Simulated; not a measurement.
# hypothetical Cr3In: which magnetic order is lowest, part 2 of 2

Does hypothetical Cr3In prefer parallel or opposed moments?

Plane-wave spin-polarised DFT; first run at r²SCAN; each input names its own settings.

So far, largest site moment (μB): step 4 (order 1, typed as ferro +++) 3.60; step 5 (start 2: antiferro q=(0,0,1/2) +−−++−) 3.77.

In doubt: couplings from runs with rigid moments are approximate, which bears on exchange couplings and what follows from them.

**6. Run 3 (antiferro q=(0,0,1/2) +−+−+−)**

Level of this step: r²SCAN; plane-wave spin-polarised DFT, collinear, default PAW files, self-consistent single point.

A self-consistent run from these starting moments shows which magnetic state they lead to.

The cell is doubled to 8 atoms to hold this order.

input.yaml reads:

```yaml
crystal:
  lattice:
    - [4.12747662, 0.0, 0.0]
    - [0.0, 4.12747662, 0.0]
    - [0.0, 0.0, 8.25495324]
  atoms:
    - { symbol: In, position: [0.0, 0.0, 0.0] }
    - { symbol: In, position: [0.0, 0.0, 0.5] }
    - { symbol: Cr, position: [0.5, 0.0, 0.25], spin: 2.5 }
    - { symbol: Cr, position: [0.5, 0.0, 0.75], spin: -2.5 }
    - { symbol: Cr, position: [0.0, 0.5, 0.25], spin: 2.5 }
    - { symbol: Cr, position: [0.0, 0.5, 0.75], spin: -2.5 }
    - { symbol: Cr, position: [0.5, 0.5, 0.0], spin: 2.5 }
    - { symbol: Cr, position: [0.5, 0.5, 0.5], spin: -2.5 }
magnetization:
  spin_polarized: true
kpoints:
  mp_grid: { grid: [12, 12, 6] }
hamiltonian:
  xc: r2scan
scf:
  occupations: { method: fermi_dirac, width: 0.15 }
  lower_state_search: "off"
checkpoint:
  write: ground.run
  compress: false
  write_wavefunctions: false
  write_every: 100000
```

Launch:

```console
$ dft run input.yaml --threads 2 --pin off --max-ram 5120MiB --backend cpu --events-out ev --progress --plain --runs-dir out
```

Numbers of over 12 decimals in the logs are rounded to 6 here.

Log:

```text
[...]
Crystal: 8 atoms, lattice volume = 140.632 Å³
Basis set: ecut = 500 eV, 3591 PW (Γ), exchange–correlation on 128×128×256 points (64 copies of the dense FFT grid, shifted against one another)
Bands: 76, of which v1, the nominal top of the filled ones, is band 55 counted from 1 (54 counted from 0)
Symmetry: 8 space group operations
[...]
Per-site moments (μB) at R_I (Å): [(-0.040547, 1.203909), (0.040547, 1.203909), (3.721416, 1.203909), (-3.721416, 1.203909), (3.721416, 1.203909), (-3.721416, 1.203909), (3.751581, 1.203909), (-3.751581, 1.203909)]
Free energy (F): -31516.654351 eV
[...]
Internal energy: -31516.208160 eV  (E = F + TS)
E sigma→0 (E₀):  -31516.431256 eV
Entropy (-TS):   -0.446191 eV (-55.774 meV/atom)
Fermi energy:    13.179145 eV
[...]
[key lines of the parts left out:]
SCF converged after 21 iterations
Magnetization: 0.0000 μB (55.0000 up, 55.0000 down)
```

It took 3.9 min on 2 threads of Arm Neoverse V1, shared host; peak memory 1.9 GiB; 7.6 min of CPU time.

Site moment by atom:

```csv
atom,site moment (μB)
In1,-0.04
In2,0.04
Cr3,3.72
Cr4,-3.72
Cr5,3.72
Cr6,-3.72
Cr7,3.75
Cr8,-3.75
```

The run ends antiferromagnetic, with moments up to 3.75 μB, 83.9 meV an atom below the first run in free energy.

**7. Run 4 (antiferro q=(0,1/2,1/2) +−+−+−)**

This order needs a doubled cell of 8 atoms.

This run holds the same structure in another cell (b 4.127 → 8.255 Å, c 8.255 → 5.837 Å, α 90.0 → 45.0°).

input.yaml, the sections that differ from step 6:

```yaml
crystal:
  lattice:
    - [4.12747662, 0.0, 0.0]
    - [0.0, 8.25495324, 0.0]
    - [0.0, 4.12747662, 4.12747662]
  atoms:
    - { symbol: In, position: [0.0, 0.0, 0.0] }
    - { symbol: In, position: [0.0, 0.5, 0.0] }
    - { symbol: Cr, position: [0.5, 0.75, 0.5], spin: 2.5 }
    - { symbol: Cr, position: [0.5, 0.25, 0.5], spin: -2.5 }
    - { symbol: Cr, position: [0.0, 0.0, 0.5], spin: 2.5 }
    - { symbol: Cr, position: [0.0, 0.5, 0.5], spin: -2.5 }
    - { symbol: Cr, position: [0.5, 0.25, 0.0], spin: 2.5 }
    - { symbol: Cr, position: [0.5, 0.75, 0.0], spin: -2.5 }
kpoints:
  mp_grid: { grid: [12, 6, 12] }
# magnetization, hamiltonian, scf, checkpoint: as in step 6
```

Log:

```text
band count auto-derived: 76 (N_el = 110.0; filled up to band 55; 75 by the electrons, moments and atoms)
Engine: dft, aarch64-unknown-linux-gnu
Pseudopotentials: kind: paw
Pseudopotential: In, paw, valence charge 13, recommended cutoff 500 eV (meta_gga), In.paw
Pseudopotential: Cr, paw, valence charge 14, recommended cutoff 500 eV (meta_gga), Cr.paw
Functional definition: r2SCAN
  parameter k0 = 0.174
  parameter k1 = 0.065
  parameter a1 = 4.9479
  exchange = r2scan_x(k0 = k0, k1 = k1, a1 = a1)
  correlation = r2scan_c
[...]
SCF iter  17: F=-31517.359119 eV  HF=-31517.359119 eV  |F-HF|=5.28e-7  |Δ(HF+E_count)|=   1.89e-5  Δρ=2.29e-5 (↑2.29e-5 ↓2.29e-5)  dr2=8.62e-7  dr2_τ=1.88e-8  dr2_m=4.50e-7  M=0.000 μB ∫|m|=24.373 μB  β_m=0.30  ethr=2.26e-9  ⟨swp⟩=2.0  Hψ=23408  notcnv=0  defer=123  κ⁻¹=9.3e-6(r=8)
SCF iter  18: F=-31517.359119 eV  HF=-31517.359119 eV  |F-HF|=4.94e-7  |Δ(HF+E_count)|=   9.83e-9  Δρ=1.23e-5 (↑1.23e-5 ↓1.23e-5)  dr2=5.55e-7  dr2_τ=5.70e-9  dr2_m=5.39e-8  M=0.000 μB ∫|m|=24.373 μB  β_m=0.30  ethr=7.84e-10  ⟨swp⟩=1.1  Hψ=13127  notcnv=0  defer=123  κ⁻¹=1.1e-6(r=8)
```

Wall time 6 min (2 threads); peak memory 2.7 GiB.

Residual by cycle:

cycle, log10 residual and a bar from the least value:
```
        1        1.6 ##############################
        3       -0.2 #######################
        4       -0.5 ######################
        6       -1.3 ###################
        7       -1.5 ##################
        9       -2.1 ################
       10       -2.4 ###############
       12       -3.0 ############
       13       -4.0 #########
       15       -5.4 ###
       16       -5.6 ##
       18       -6.3
```

The run was cut off at its time limit.

After 18 cycles the residual stands at 5.5e-7.

**8. The states side by side**

Lowest of the starts tried; no proof of the ground state. Ranking, by row:

```csv
typed order,final state,order kept,energy over the lowest (meV an atom),energy (meV a magnetic atom),largest moment (μB),net moment (μB a cell),atoms
"antiferro q=(0,0,1/2) +--++-",antiferromagnetic,yes,0,0,3.772,0,8
"antiferro q=(0,0,1/2) +-+-+-",antiferromagnetic,yes,189.4,252.6,3.752,0,8
ferro +++,ferromagnetic,yes,273.3,364.4,3.596,11.18,4
```

**9. Check by the couplings**

Couplings from a run on the lowest state (rigid moments), for some of the shells:

```csv
pair,distance (Å),mean J (meV),range within the shell (meV)
Cr–Cr,2.92,-39.9,36
Cr–Cr,4.13,2.26,3.2
Cr–Cr,5.06,2.58,2.1
Cr–Cr,5.84,-2.29,7.0
Cr–Cr,6.53,-0.838,0.61
```

With E = −Σ J e·e over ordered pairs, summed pair by pair out to 7.15 Å, the orders cost (meV a magnetic atom):

```csv
typed order,self-consistent,from the couplings
"antiferro q=(0,0,1/2) +--++-",0.0,0.0
"antiferro q=(0,0,1/2) +-+-+-",252.6,394.3
ferro +++,364.4,565.6
```

**10. Results**

- lowest state found: antiferromagnetic (typed antiferro q=(0,0,1/2) +−−++−)
- largest site moment in that state: 3.77 μB
- net moment a cell in that state: 0 μB
- next state: antiferromagnetic, 253 meV a magnetic atom higher

What this shows: Of the runs that finished, the antiferromagnetic state from the start «antiferro q=(0,0,1/2) +−−++−» lies lowest, with moments up to 3.77 μB, 253 meV a magnetic atom below the next, another antiferromagnetic state. The moments on Cr change by no more than 5 % between the orders, so they keep their size. The couplings rank the orders as the self-consistent runs do; the largest miss is 201 meV, on an order at 364 meV. Not in the ranking, since the run did not finish: «antiferro q=(0,1/2,1/2) +−+−+−». Over both relaxations the volume changed by +22.6 %. The shortest Cr–Cr distance went from 2.73 to 2.92 Å.

To bear in mind: Only free energies at a smearing of 0.15 eV are compared; with states at the Fermi level the differences shift at zero width. Only the starts of this study were tried; further patterns, canted and longer-period orders are not in the ranking. The program's own search for lower states was off in the run that this rests on. The compound is invented; its stability against other structures was not tested.

[Logs and program files are shortened in this print: banners, set-up blocks, solver, clock and traceback lines can be left out without a mark of their own.]

[Logs are printed without paths, hosts, clocks, repeated set-up lines and the standing remarks that a program may print on its own settings, such as how far it seeks lower states.]

[Hosts, paths, dates, database ids (printed as entryN), source tags and the programs' standing remarks are cut or masked in the printed files.]

[Where a cell is said to come from a database of computed structures, the database is the Materials Project.]
